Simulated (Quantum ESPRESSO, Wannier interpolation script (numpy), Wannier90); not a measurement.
# Strain and the Hall conductivities of NbRu, part 2 of 2

Aim: follow the Hall conductivities of NbRu as the cell is strained.

Quantum ESPRESSO and Wannier90; PBE, plane waves, spinors with spin–orbit coupling; Wannier interpolation.

So far. Step 2 (SCF on spinors, Quantum ESPRESSO): The moments are lost. Step 7 (The state with spin–orbit coupling, Quantum ESPRESSO): The moments are lost.

### 8. Subspace and localisation

Level of this step: PBE plane-wave DFT on spinors with spin-orbit coupling, PseudoDojo norm-conserving fully relativistic potentials; Wannier functions (Wannier90).

Wannier90 is run for this member, with up to 200 localisation steps.

Input file w.win:

```
num_wann = 36
num_bands = 74
exclude_bands = 1-16
dis_win_max = 64.79
dis_froz_max = 25.25
dis_num_iter = 200
dis_conv_tol = 1e-7
dis_mix_ratio = 0.8
num_iter = 200
conv_tol = 1e-6
conv_window = 4
num_print_cycles = 50
guiding_centres = true
spinors = true
spn_formatted = true
write_u_matrices = true
begin projections
f=0.000000,0.000000,0.000000:s;p;d
f=0.500000,0.500000,0.500000:s;p;d
end projections
begin unit_cell_cart
ang
 3.11900217 0.00000000 0.00000000
 0.00000000 3.11900217 0.00000000
 0.00000000 0.00000000 3.11900217
end unit_cell_cart
begin atoms_frac
Nb 0.00000000 0.00000000 0.00000000
Ru 0.50000000 0.50000000 0.50000000
end atoms_frac
mp_grid = 5 5 5
begin kpoints
 0.0000000000 0.0000000000 0.0000000000
 0.0000000000 0.0000000000 0.2000000000
 0.0000000000 0.0000000000 0.4000000000
 ... (the rest of the uniform mesh)
end kpoints
```

Command:

```console
$ OMP_NUM_THREADS=1 mpirun -n 4 wannier90.x w > wannier90.out
```

What it wrote:

```text
[excerpt: banners, tables of k-points and intermediate centres left out]
                                    SYSTEM
                                    ------
                              Lattice Vectors (Ang)
                    a_1     3.119002   0.000000   0.000000
                    a_2     0.000000   3.119002   0.000000
                    a_3     0.000000   0.000000   3.119002
                   Unit Cell Volume:      30.34220  (Ang^3)
                        Reciprocal-Space Vectors (Ang^-1)
                    b_1     2.014486   0.000000   0.000000
[...]
 All done: wannier90 exiting
```

Wannier90's subspace iteration was stopped at its cap, which is common practice; the check of the interpolation is the first test of the model.

This step gave:

* gauge-invariant spread: 32.06 Å²
* diagonal spread: 0.002282 Å²
* off-diagonal spread: 5.623 Å²
* total spread: 37.69 Å²

Interpolated by postw90 (geninterp) along a path through the zone, the model misses the run's bands near the Fermi energy by 16 meV r.m.s. (81 meV at most).

### 9. Interpolation on dense meshes

The same sums are made on Wannier90's model.

Input file berry.in:

```
seed = w
model = wannier90
reduce_mesh = true
fermi_energy = 22.25330
temperature = 200
threads = 4
electrons = 13
meshes = 25 25 25  55 55 55  80 80 80
outer_window = 14.29 64.79
frozen_window = 14.29 25.25
broadening = 0.1
```

Command:

```console
$ python berry.py berry.in
```

What it wrote:

```text
Wannier interpolation of Berry-phase quantities

 bands 74, functions 36, k-points 125 (5 5 5), neighbours 6
 states in the outer window: 66 to 72; frozen: 16 to 22
 subspace: Omega_I = 32.0642 A^2 [...]; least singular value of the projections 4.67e-02; [...]; share on the trial orbitals 0.9724
 total spread 37.6895 A^2
   n      centre (A)                     spread (A^2)
   1    0.0000   -0.8456    0.0000     1.1563
   2   -0.8456    0.0000    0.0000     1.1563
   3    0.0000    0.0000    0.8456     1.1563
   4    0.0000    0.0000    0.8456     1.1563
   5   -0.8456    0.0000    0.0000     1.1563
   6    0.8456    0.0000    0.0000     1.1563
[...]
sums are averaged over 96 operations of the point group (48 with time reversal)
 Fermi level of the model for 13 electrons at 200 K: 22.2742 eV (+21 meV from the typed one)
 model ready after 20 s

 anomalous Hall conductivity at the Fermi level (S/cm)
   mesh            T = 0: yz          zx          xy    |  T: yz          zx          xy       seconds   points summed
   25   25   25          0.0         0.0         0.0  |         0.0         0.0         0.0      42.0     15625
   55   55   55          0.0         0.0         0.0  |         0.0         0.0         0.0      18.7      7000
   80   80   80          0.0         0.0         0.0  |         0.0         0.0         0.0      54.5     20625
 mesh 25 25 25: spin Hall z:xy x:yz y:zx     393.9     393.9     393.9; orbital    3419.2    3419.2    3419.2; Nernst   0.000   0.000   0.000
 mesh 55 55 55: spin Hall z:xy x:yz y:zx     419.2     419.2     419.2; orbital    3421.1    3421.1    3421.1; Nernst   0.000   0.000   0.000
 mesh 80 80 80: spin Hall z:xy x:yz y:zx     574.1     574.1     574.1; orbital    3458.8    3458.8    3458.8; Nernst   0.000   0.000   0.000
 largest part removed by the averaging on the shifted mesh 25 25 25 (noise of model and mesh): ahc 31, shc 103, ohc 417

 at the Fermi level, T = 200 K: states below 13.000, density of states 3.106 /eV a cell
[...]
plasma energies xx yy zz (eV):    6.323    6.323    6.323
[...]
spin Hall conductivity ((hbar/e) S/cm); rows current, columns field
   x         0.0        0.0        0.0
             0.0        0.0      574.1
             0.0     -574.1        0.0
   y         0.0        0.0     -574.1
             0.0        0.0        0.0
           574.1        0.0        0.0
   z         0.0      574.1        0.0
          -574.1        0.0        0.0
             0.0        0.0        0.0
 orbital (atom-centred) Hall conductivity ((hbar/e) S/cm); rows current, columns field
   x         0.0        0.0        0.0
             0.0        0.0     3458.8
             0.0    -3458.8        0.0
   y         0.0        0.0    -3458.8
             0.0        0.0        0.0
          3458.8        0.0        0.0
   z         0.0     3458.8        0.0
         -3458.8        0.0        0.0
             0.0        0.0        0.0
[...]
done after 135 s
```

It took 2.3 min on 4 threads; peak memory 0.59 GiB; 8 min of CPU time.

Counting electrons on the dense mesh moves the Fermi energy by +21 meV from the typed one; the mesh and smearing of the self-consistent run and the miss of the model all enter. All sums of the script use the moved value.

The model follows the run's bands within 1.5 eV of the Fermi energy to 16 meV r.m.s. and 81 meV at worst, inside the 50 and 400 meV that were set as limits.

On the meshes from coarse to fine the spin Hall component z:xy at 200 K reads 394, 419 and 574 (hbar/e) S/cm. The last step changes it by about 27 %, so the sum is not converged.

### 10. Outcome

```yaml
comparison: none obtained
```

In words: Fewer than two runs gave values that stand (unstrained: the model could not be checked on a path, volume strain -0.030: the model missed its limits, axial strain +0.040: the model could not be checked on a path and volume strain +0.060: the model could not be checked on a path), so the series gives no comparison. In doubt for volume strain -0.060: the spin Hall value (not converged in the mesh).

[Logs and program files are shortened in this print: banners, set-up blocks, solver, clock and traceback lines can be left out without a mark of their own.]

[Logs are printed without paths, hosts, clocks, repeated set-up lines and the standing remarks that a program may print on its own settings, such as how far it seeks lower states.]

[Hosts, paths, dates, database ids (printed as entryN), source tags and the programs' standing remarks are cut or masked in the printed files.]

[Where a cell is said to come from a database of computed structures, the database is the Materials Project.]

[Lattice constants of own cells that a recipe calls measured were typed without a cited source.]

[This study's Quantum ESPRESSO runs used version 7.5.]
